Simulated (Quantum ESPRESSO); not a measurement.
# ZrB2 (P6/mmm): phonons by level of theory, part 2 of 4

Aim: how far do the phonons of ZrB2 (P6/mmm) hang on the functional and the potentials?

Quantum ESPRESSO 7.5; DFT LDA, scalar-relativistic, plane waves, PseudoDojo norm-conserving pseudopotentials.

So far. Step 2 (A first look): No gap opens on this mesh, so smearing is kept; the start stands at -8.5 GPa. Step 4 (Self-consistent run for the response): The cell stands at -0.085 GPa, close enough for phonons.

**5. Linear response at Γ**

At q = 0 one unit cell holds all displacements; symmetry groups them into irreducible representations that are solved one by one. With smeared occupations no response to a homogeneous field can be asked.

File ph.in:

```
phonons
 &inputph
    prefix='x',
    outdir='./tmp',
    fildyn='g.dyn',
    tr2_ph=1.0d-18,
    alpha_mix(1)=0.4,
    nmix_ph=8,
 /
0.000000000000 0.000000000000 0.000000000000
```

Command:

```
OMP_NUM_THREADS=1 mpirun -n 4 ph.x -nk 4 -in ph.in > ph.out
```

The program printed:

```text
[banners, grids, parts of the stress and lines that vanish by symmetry left out]
[banner, memory and clock lines left out]
Program PHONON v.7.5

     ./tmp/x.save/

     IMPORTANT: XC functional enforced from input :
     Exchange-correlation= PW
                           (   1   4   0   0   0   0   0)
     Any further DFT definition will be discarded
     Please, verify this is what you really want

     G-vector sticks info

     Reading collected, re-writing distributed wavefunctions in ./tmp/

     Number and degeneracy of irreps per q-point
       N         xq(1)         xq(2)         xq(3)   N irreps
       1   0.000000000   0.000000000   0.000000000       6
        1   2   1   1   2   2

     Calculation of q =    0.0000000   0.0000000   0.0000000

     phonons

     bravais-lattice index     =            0
     lattice parameter (alat)  =       5.9222  a.u.
     unit-cell volume          =     200.2590 (a.u.)^3
     number of atoms/cell      =            3
     number of atomic types    =            2
     kinetic-energy cut-off    =      76.0000  Ry
     charge density cut-off    =     304.0000  Ry
     convergence threshold     =      1.0E-18
     beta                      =       0.4000
     number of iterations used =            8
     Exchange-correlation= PW
                           (   1   4   0   0   0   0   0)

     celldm(1)=    5.92215  celldm(2)=    0.00000  celldm(3)=    0.00000
     celldm(4)=    0.00000  celldm(5)=    0.00000  celldm(6)=    0.00000

     crystal axes: (cart. coord. in units of alat)
               a(1) = (  1.0000  0.0000  0.0000 )
               a(2) = ( -0.5000  0.8660  0.0000 )
               a(3) = (  0.0000  0.0000  1.1133 )

     reciprocal axes: (cart. coord. in units 2 pi/alat)
               b(1) = (  1.0000  0.5774 -0.0000 )
               b(2) = (  0.0000  1.1547  0.0000 )
               b(3) = (  0.0000 -0.0000  0.8982 )

     Atoms inside the unit cell:

     Cartesian axes

     site n.  atom      mass           positions (alat units)
        1  Zr     91.2240   tau(    1) = (    0.00000    0.00000    0.00000  )
        2  B      10.8100   tau(    2) = (   -0.00000    0.57735    0.55666  )
        3  B      10.8100   tau(    3) = (    0.50000    0.28868    0.55666  )

     Computing dynamical matrix for
                    q = (   0.0000000   0.0000000   0.0000000 )

     25 Sym.Ops. (with q -> -q+G )

     G cutoff =  270.0679  (  17941 G-vectors)     FFT grid: ( 36, 36, 40)

     number of k points=   162  Marzari-Vanderbilt smearing, width (Ry)=  0.0200

     PseudoPot. # 1 for Zr read from file:
     ./pseudo/Zr.upf
     Pseudo is Norm-conserving + core correction, Zval = 12.0
     Using radial grid of 1584 points,  6 beta functions with:
                l(1) =   0
                l(2) =   0
                l(3) =   1
                l(4) =   1
                l(5) =   2
                l(6) =   2

     PseudoPot. # 2 for B  read from file:
     ./pseudo/B.upf
     Pseudo is Norm-conserving + core correction, Zval =  3.0
     Using radial grid of 1498 points,  4 beta functions with:
                l(1) =   0
                l(2) =   0
                l(3) =   1
                l(4) =   1

     Mode symmetry, D_6h(6/mmm) point group:

     Atomic displacements:
     There are    6 irreducible representations

     Representation     1      1 modes -  To be done

     Representation     2      2 modes -  To be done

     Representation     3      1 modes -  To be done

     Representation     4      1 modes -  To be done

     Representation     5      2 modes -  To be done

     Representation     6      2 modes -  To be done

     Alpha used in Ewald sum =   2.8000

     Representation #   1 mode #   1

     Self-consistent Calculation
      iter #   1   av.it.:   4.8
      thresh= 1.000E-02 alpha_mix =  0.400 |ddv_scf|^2 =  6.043E-08
      iter #   2   av.it.:   9.4
      thresh= 2.458E-05 alpha_mix =  0.400 |ddv_scf|^2 =  1.316E-08
      iter #   3   av.it.:   9.9
      thresh= 1.147E-05 alpha_mix =  0.400 |ddv_scf|^2 =  1.645E-10
      iter #   4   av.it.:   9.8
      thresh= 1.283E-06 alpha_mix =  0.400 |ddv_scf|^2 =  7.641E-13
      iter #   5   av.it.:  10.3
      thresh= 8.741E-08 alpha_mix =  0.400 |ddv_scf|^2 =  2.596E-14
      iter #   6   av.it.:  10.1
      thresh= 1.611E-08 alpha_mix =  0.400 |ddv_scf|^2 =  2.048E-17
      iter #   7   av.it.:  10.2
      thresh= 4.525E-10 alpha_mix =  0.400 |ddv_scf|^2 =  3.144E-18
      iter #   8   av.it.:  10.0
      thresh= 1.773E-10 alpha_mix =  0.400 |ddv_scf|^2 =  8.998E-22

     End of self-consistent calculation

     Convergence has been achieved

     Representation #   2 modes #   2   3

     Self-consistent Calculation
      iter #   1   av.it.:   5.5
      thresh= 1.000E-02 alpha_mix =  0.400 |ddv_scf|^2 =  1.604E-07
      iter #   2   av.it.:  10.6
      thresh= 4.005E-05 alpha_mix =  0.400 |ddv_scf|^2 =  2.094E-08
      iter #   3   av.it.:  11.2
      thresh= 1.447E-05 alpha_mix =  0.400 |ddv_scf|^2 =  1.160E-10
      iter #   4   av.it.:  11.5
      thresh= 1.077E-06 alpha_mix =  0.400 |ddv_scf|^2 =  3.470E-12
      iter #   5   av.it.:  11.0
      thresh= 1.863E-07 alpha_mix =  0.400 |ddv_scf|^2 =  3.159E-13
      iter #   6   av.it.:  11.6
      thresh= 5.621E-08 alpha_mix =  0.400 |ddv_scf|^2 =  9.591E-16
[...]
End of self-consistent calculation

     Convergence has been achieved

     Representation #   3 mode #   4

     Self-consistent Calculation
[...]
End of self-consistent calculation

     Convergence has been achieved

     Representation #   4 mode #   5

     Self-consistent Calculation
[...]
End of self-consistent calculation

     Convergence has been achieved

     Representation #   5 modes #   6   7

     Self-consistent Calculation
[...]
End of self-consistent calculation

     Convergence has been achieved

     Representation #   6 modes #   8   9

     Self-consistent Calculation
[...]
iter #   3   av.it.:  11.1
      thresh= 4.759E-05 alpha_mix =  0.400 |ddv_scf|^2 =  4.796E-09
      iter #   4   av.it.:  11.9
      thresh= 6.925E-06 alpha_mix =  0.400 |ddv_scf|^2 =  9.996E-12
      iter #   5   av.it.:  11.1
      thresh= 3.162E-07 alpha_mix =  0.400 |ddv_scf|^2 =  2.486E-12
      iter #   6   av.it.:  11.9
      thresh= 1.577E-07 alpha_mix =  0.400 |ddv_scf|^2 =  4.978E-14
      iter #   7   av.it.:  11.8
      thresh= 2.231E-08 alpha_mix =  0.400 |ddv_scf|^2 =  3.536E-17
      iter #   8   av.it.:  11.2
      thresh= 5.946E-10 alpha_mix =  0.400 |ddv_scf|^2 =  1.097E-17
      iter #   9   av.it.:  11.7
      thresh= 3.312E-10 alpha_mix =  0.400 |ddv_scf|^2 =  4.655E-20

     End of self-consistent calculation

     Convergence has been achieved

     Number of q in the star =    1
     List of q in the star:
          1   0.000000000   0.000000000   0.000000000

     Diagonalizing the dynamical matrix

     q = (    0.000000000   0.000000000   0.000000000 )

 **************************************************************************
     freq (    1) =      -0.015406 [THz] =      -0.513888 [cm-1]
     freq (    2) =      -0.014890 [THz] =      -0.496681 [cm-1]
     freq (    3) =      -0.014890 [THz] =      -0.496681 [cm-1]
     freq (    4) =      14.043881 [THz] =     468.453432 [cm-1]
     freq (    5) =      14.043881 [THz] =     468.453432 [cm-1]
     freq (    6) =      14.647345 [THz] =     488.582825 [cm-1]
     freq (    7) =      17.370331 [THz] =     579.411868 [cm-1]
     freq (    8) =      23.921430 [THz] =     797.933006 [cm-1]
     freq (    9) =      23.921430 [THz] =     797.933006 [cm-1]
 **************************************************************************

     Mode symmetry, D_6h(6/mmm) point group:

     freq (   1-   1) =         -0.5  [cm-1]   --> A_2u            I
     freq (   2-   3) =         -0.5  [cm-1]   --> E_1u            I
     freq (   4-   5) =        468.5  [cm-1]   --> E_1u            I
     freq (   6-   6) =        488.6  [cm-1]   --> A_2u            I
     freq (   7-   7) =        579.4  [cm-1]   --> B_1g
     freq (   8-   9) =        797.9  [cm-1]   --> E_2g            R
```

Elapsed: 12 min, on 4 MPI ranks of Intel Xeon at 2.50GHz (Skylake/Cascade Lake), shared host.

This step gave:

```yaml
largest_acoustic_frequency_at_the_zone_centre_before_the_sum_rule: -0.51 cm⁻¹
highest_optical_zone_centre_mode_no_lo_to_term: 797.9 cm⁻¹
lowest_optical_zone_centre_mode: 468.4 cm⁻¹
```

The acoustic modes at Γ come out as far as 0.5 cm⁻¹ from zero, where they should vanish, a small numerical error.

**6. Zone-centre analysis**

A rigid shift of the crystal must cost nothing, but grids and finite bases break this; the acoustic sum rule is imposed before the matrix is diagonalised again.

File dynmat.in:

```
 &input
    fildyn='g.dyn',
    asr='crystal',
    fileig='dynmat.eig',
 /
```

Command:

```
dynmat.x -in dynmat.in > dynmat.out
```

The program printed:

```text
[banner, memory and clock lines left out]
Program DYNMAT v.7.5

     Reading Dynamical Matrix from file g.dyn
     ...Force constants read
     ...epsilon and Z* not read (not found on file)
     Acoustic Sum Rule: || Z*(ASR) - Z*(orig)|| =    0.000000E+00
     Acoustic Sum Rule: ||dyn(ASR) - dyn(orig)||=    3.903395E-06
     A direction for q was not specified:TO-LO splitting will be absent

     Polarizability (A^3 units)
     multiply by 1.000000 for Clausius-Mossotti correction
         0.000000    0.000000    0.000000
         0.000000    0.000000    0.000000
         0.000000    0.000000    0.000000

     IR activities are in (D/A)^2/amu units

# mode   [cm-1]    [THz]      IR
    1     -0.00   -0.0000    0.0000
    2     -0.00   -0.0000    0.0000
    3      0.00    0.0000    0.0000
    4    468.45   14.0438    0.0000
    5    468.45   14.0438    0.0000
    6    488.58   14.6473    0.0000
    7    579.41   17.3703    0.0000
    8    797.93   23.9214    0.0000
    9    797.93   23.9214    0.0000

[end of the log left out, with the tail of the file of modes that dynmat.x writes under the same name]
```

It took 0.71 s on 1 thread.

Unit eigenvectors of the mass-weighted matrix after the sum rule; no LO-TO term. The modes at Γ (shares of kinetic energy by element, %):

```csv
mode,frequency (cm⁻¹),symmetry,Zr %,B %
1,0.0,acoustic,81,19
2,0.0,acoustic,81,19
3,0.0,acoustic,81,19
4,468.4,E1u,19,81
5,468.4,E1u,19,81
6,488.6,A2u,19,81
7,579.4,B1g,0,100
8,797.9,E2g,0,100
9,797.9,E2g,0,100
```

Displacements in mode 4 (468.4 cm⁻¹), the largest set to 1:
```
Zr1 -0.24 -0.10  0.00
B2   1.00  0.44  0.00
B3   1.00  0.44  0.00
```

Displacements in mode 8 (797.9 cm⁻¹), the largest set to 1:
```
Zr1  0.00  0.00  0.00
B2   1.00  0.30  0.00
B3  -1.00 -0.30  0.00
```

The rule moves no optical mode by more than 0.1 cm⁻¹.

**7. Relaxation, PBE, PseudoDojo NC**

Each level has its own equilibrium cell, and frequencies belong to that cell.

The potential files change with the level, under the same file names as before.

This step: DFT PBE, scalar-relativistic, plane waves, PseudoDojo norm-conserving pseudopotentials (Quantum ESPRESSO 7.5).

File relax.in:

```
 &control
    calculation='vc-relax',
    prefix='x',
    outdir='./tmp',
    pseudo_dir='./pseudo',
    tprnfor=.true.,
    tstress=.true.,
    forc_conv_thr=2.0d-05,
    etot_conv_thr=1.0d-07,
    nstep=40,
 /
 &system
    ibrav=0,
    nat=3,
    ntyp=2,
    ecutwfc=91,
    occupations='smearing',
    smearing='mv',
    degauss=0.02,
 /
 &electrons
    conv_thr=1.0d-11,
    mixing_beta=0.7,
    electron_maxstep=100,
 /
 &ions
 /
 &cell
    press_conv_thr=0.2,
 /
ATOMIC_SPECIES
 Zr     91.2240  Zr.upf
 B      10.8100  B.upf
CELL_PARAMETERS angstrom
     3.133868010    0.000000000    0.000000000
    -1.566934005    2.714009309    0.000000000
     0.000000000    0.000000000    3.489019369
ATOMIC_POSITIONS crystal
 Zr     0.000000000   0.000000000   0.000000000
 B      0.333333333   0.666666667   0.500000000
 B      0.666666667   0.333333333   0.500000000
K_POINTS automatic
 15 15 10 0 0 0
```

Command:

```
OMP_NUM_THREADS=1 mpirun -n 4 pw.x -nk 4 -in relax.in > relax.out
```

The program printed:

```text
[banners, grids, parts of the stress and lines that vanish by symmetry left out]
[banner, memory and clock lines left out]
Program PWSCF v.7.5

[...]
kinetic-energy cutoff     =      91.0000  Ry
     charge density cutoff     =     364.0000  Ry
     scf convergence threshold =      1.0E-11
[...]
energy convergence thresh.=      1.0E-07
     force convergence thresh. =      2.0E-05
     press convergence thresh. =      2.0E-01
     Exchange-correlation= PBE
                           (   1   4   3   4   0   0   0)
[...]
24 Sym. Ops., with inversion, found
[...]
number of k points=   162  Marzari-Vanderbilt smearing, width (Ry)=  0.0200
[...]
End of self-consistent calculation
[...]
the Fermi energy is    16.4287 ev
!    total energy              =    -113.22668357 Ry
[...]
c_bands:  3 eigenvalues not converged
     c_bands:  1 eigenvalues not converged
     c_bands:  1 eigenvalues not converged
     c_bands:  1 eigenvalues not converged
[...]
c_bands:  1 eigenvalues not converged
[...]
c_bands:  1 eigenvalues not converged
[...]
End of self-consistent calculation
[...]
the Fermi energy is    15.7886 ev
!    total energy              =    -113.22928586 Ry
[...]
convergence has been achieved in  14 iterations
[...]
atom    1 type  1   force =     0.00000000   -0.00000000   -0.00000000
     atom    2 type  2   force =    -0.00000000   -0.00000000    0.00000000
     atom    3 type  2   force =     0.00000000    0.00000000   -0.00000000
     Total force =     0.000000     Total SCF correction =     0.000000
[...]
total   stress  (Ry/bohr**3)                   (kbar)     P=        0.02
[...]
XML data file, charge density, pseudopotentials, collected wavefunctions
```

Wall time 5.2 min (4 MPI ranks).

Relaxation path:

```csv
step,energy less that of the first step (eV),largest force (eV/Å),pressure (GPa),volume (Å³)
1,0.0000,0.0000,9.95,29.68
2,-0.0321,0.0000,-2.72,31.21
3,-0.0353,0.0000,-0.15,30.87
4,-0.0354,0.0000,0.02,30.85
5,-0.0354,0.0000,0.01,30.85
6,-0.0354,0.0000,0.00,30.85
7,-0.0354,0.0000,0.00,30.85
```

```csv
"conventional cell, symmetrised",before,after,change
a (Å),3.134,3.171,+1.2 %
b (Å),3.134,3.171,+1.2 %
c (Å),3.489,3.542,+1.5 %
volume (Å³/atom),9.89,10.28,+4.0 %
```

Final coordinates:

```
Zr B
1.0
     3.17126    0.00000    0.00000
    -1.58563    2.74639    0.00000
     0.00000    0.00000    3.54206
Zr B
1 2
Direct
  0.00000 0.00000 0.00000
  0.33333 0.66667 0.50000
  0.66667 0.33333 0.50000
```

Read from the output:

- volume per atom: 10.28 Å³
- pressure: 0.001667 GPa

The volume changes by +4.0 % from the cell with which this run began.

**8. Ground state, PBE, PseudoDojo NC**

File scf.in:

```
 &control
    calculation='scf',
    prefix='x',
    outdir='./tmp',
    pseudo_dir='./pseudo',
    tprnfor=.true.,
    tstress=.true.,
 /
 &system
    ibrav=0,
    nat=3,
    ntyp=2,
    ecutwfc=76.0,
    occupations='smearing',
    smearing='mv',
    degauss=0.02,
 /
 &electrons
    conv_thr=1.0d-12,
    mixing_beta=0.7,
    electron_maxstep=100,
 /
ATOMIC_SPECIES
 Zr     91.2240  Zr.upf
 B      10.8100  B.upf
CELL_PARAMETERS angstrom
     3.171261958    0.000000000    0.000000000
    -1.585630979    2.746393418    0.000000000
     0.000000000    0.000000000    3.542059985
ATOMIC_POSITIONS crystal
 Zr     0.000000000   0.000000000   0.000000000
 B      0.333333333   0.666666667   0.500000000
 B      0.666666667   0.333333333   0.500000000
K_POINTS automatic
 15 15 10 0 0 0
```

Command:

```
OMP_NUM_THREADS=1 mpirun -n 4 pw.x -nk 4 -in scf.in > scf.out
```

The program printed:

```text
[banners, grids, parts of the stress and lines that vanish by symmetry left out]
[banner, memory and clock lines left out]
Program PWSCF v.7.5

[...]
kinetic-energy cutoff     =      76.0000  Ry
     charge density cutoff     =     304.0000  Ry
     scf convergence threshold =      1.0E-12
[...]
Exchange-correlation= PBE
                           (   1   4   3   4   0   0   0)
[...]
24 Sym. Ops., with inversion, found
[...]
number of k points=   162  Marzari-Vanderbilt smearing, width (Ry)=  0.0200
[...]
End of self-consistent calculation
[...]
the Fermi energy is    15.7886 ev
!    total energy              =    -113.22922636 Ry
[...]
convergence has been achieved in  10 iterations
[...]
atom    1 type  1   force =     0.00000000    0.00000000    0.00000000
     atom    2 type  2   force =    -0.00000000   -0.00000000   -0.00000000
     atom    3 type  2   force =     0.00000000    0.00000000    0.00000000
     Total force =     0.000000     Total SCF correction =     0.000000
[...]
total   stress  (Ry/bohr**3)                   (kbar)     P=       -0.39
[...]
XML data file, charge density, pseudopotentials, collected wavefunctions
```

The job ended after 45 s (4 MPI ranks; 2.9 min of CPU time).

This step gave:

* pressure: -0.03933 GPa

**9. Linear response at Γ, PBE, PseudoDojo NC**

It starts from a fresh copy of the ground state of step 8.

ph.in is that of step 5.

Command:

```
OMP_NUM_THREADS=1 mpirun -n 4 ph.x -nk 4 -in ph.in > ph.out
```

The program printed:

```text
[banners, grids, parts of the stress and lines that vanish by symmetry left out]
[banner, memory and clock lines left out]
Program PHONON v.7.5

[...]
Exchange-correlation= PBE
                           (   1   4   3   4   0   0   0)
[...]
kinetic-energy cut-off    =      76.0000  Ry
     charge density cut-off    =     304.0000  Ry
     convergence threshold     =      1.0E-18
[...]
Exchange-correlation= PBE
                           (   1   4   3   4   0   0   0)
[...]
q = (   0.0000000   0.0000000   0.0000000 )
     25 Sym.Ops. (with q -> -q+G )
     G cutoff =  276.5514  (  18589 G-vectors)     FFT grid: ( 36, 36, 40)
     number of k points=   162  Marzari-Vanderbilt smearing, width (Ry)=  0.0200
[...]
Mode symmetry, D_6h(6/mmm) point group:
[...]
Representation #   1 mode #   1
[...]
End of self-consistent calculation
     Convergence has been achieved
     Representation #   2 modes #   2   3
[...]
Convergence has been achieved
     Representation #   6 modes #   8   9
[...]
End of self-consistent calculation
     Convergence has been achieved
[...]
q = (    0.000000000   0.000000000   0.000000000 )
[...]
freq (    1) =       0.017947 [THz] =       0.598657 [cm-1]
     freq (    2) =       0.017947 [THz] =       0.598657 [cm-1]
     freq (    3) =       0.024123 [THz] =       0.804641 [cm-1]
     freq (    4) =      13.486393 [THz] =     449.857648 [cm-1]
     freq (    5) =      13.486393 [THz] =     449.857648 [cm-1]
     freq (    6) =      14.004421 [THz] =     467.137195 [cm-1]
     freq (    7) =      16.673358 [THz] =     556.163348 [cm-1]
     freq (    8) =      23.048270 [THz] =     768.807517 [cm-1]
     freq (    9) =      23.048270 [THz] =     768.807517 [cm-1]
[...]
Mode symmetry, D_6h(6/mmm) point group:
     freq (   1-   2) =          0.6  [cm-1]   --> E_1u            I
     freq (   3-   3) =          0.8  [cm-1]   --> A_2u            I
     freq (   4-   5) =        449.9  [cm-1]   --> E_1u            I
     freq (   6-   6) =        467.1  [cm-1]   --> A_2u            I
     freq (   7-   7) =        556.2  [cm-1]   --> B_1g
     freq (   8-   9) =        768.8  [cm-1]   --> E_2g            R
```

Elapsed: 12 min, on 4 MPI ranks.

This step gave:

```yaml
largest_acoustic_frequency_at_the_zone_centre_before_the_sum_rule: 0.8 cm⁻¹
highest_optical_zone_centre_mode_no_lo_to_term: 768.8 cm⁻¹
lowest_optical_zone_centre_mode: 449.9 cm⁻¹
```

The acoustic modes at Γ come out as far as 0.8 cm⁻¹ from zero, where they should vanish, a small numerical error.

**10. Zone-centre analysis, PBE, PseudoDojo NC**

dynmat.in is that of step 6.

Command:

```
dynmat.x -in dynmat.in > dynmat.out
```

The program printed:

```text
[banners, grids, parts of the stress and lines that vanish by symmetry left out]
[banner, memory and clock lines left out]
Program DYNMAT v.7.5

     Reading Dynamical Matrix from file g.dyn
     ...Force constants read
     ...epsilon and Z* not read (not found on file)
     Acoustic Sum Rule: || Z*(ASR) - Z*(orig)|| =    0.000000E+00
     Acoustic Sum Rule: ||dyn(ASR) - dyn(orig)||=    3.621754E-06
     A direction for q was not specified:TO-LO splitting will be absent

     Polarizability (A^3 units)
     multiply by 1.000000 for Clausius-Mossotti correction
         0.000000    0.000000    0.000000
         0.000000    0.000000    0.000000
         0.000000    0.000000    0.000000

     IR activities are in (D/A)^2/amu units

# mode   [cm-1]    [THz]      IR
    1     -0.00   -0.0000    0.0000
    2     -0.00   -0.0000    0.0000
[...]
8    768.81   23.0483    0.0000
    9    768.81   23.0483    0.0000

[end of the log left out, with the tail of the file of modes that dynmat.x writes under the same name]
```

Run time: 0.71 s. Hardware: 1 thread.

Unit eigenvectors of the mass-weighted matrix after the sum rule; no LO-TO term. Modes at Γ, with each element's share of the kinetic energy:

```csv
mode,frequency (cm⁻¹),symmetry,Zr %,B %
1,0.0,acoustic,81,19
2,0.0,acoustic,81,19
3,0.0,acoustic,81,19
4,449.9,E1u,19,81
5,449.9,E1u,19,81
6,467.1,A2u,19,81
7,556.2,B1g,0,100
8,768.8,E2g,0,100
9,768.8,E2g,0,100
```

With PBE and PseudoDojo NC the highest optical mode lies at 769 cm⁻¹, -3.6 % from the first level, in a cell 4.0 % larger.

(Part 2 of 4 ends here.)

[Host names and launcher messages were left out of these logs when they were recorded.]

[Logs are printed without paths, hosts, clocks, repeated set-up lines and the standing remarks that a program may print on its own settings, such as how far it seeks lower states.]

[Hosts, paths, dates, database ids (printed as entryN), source tags and the programs' standing remarks are cut or masked in the printed files.]
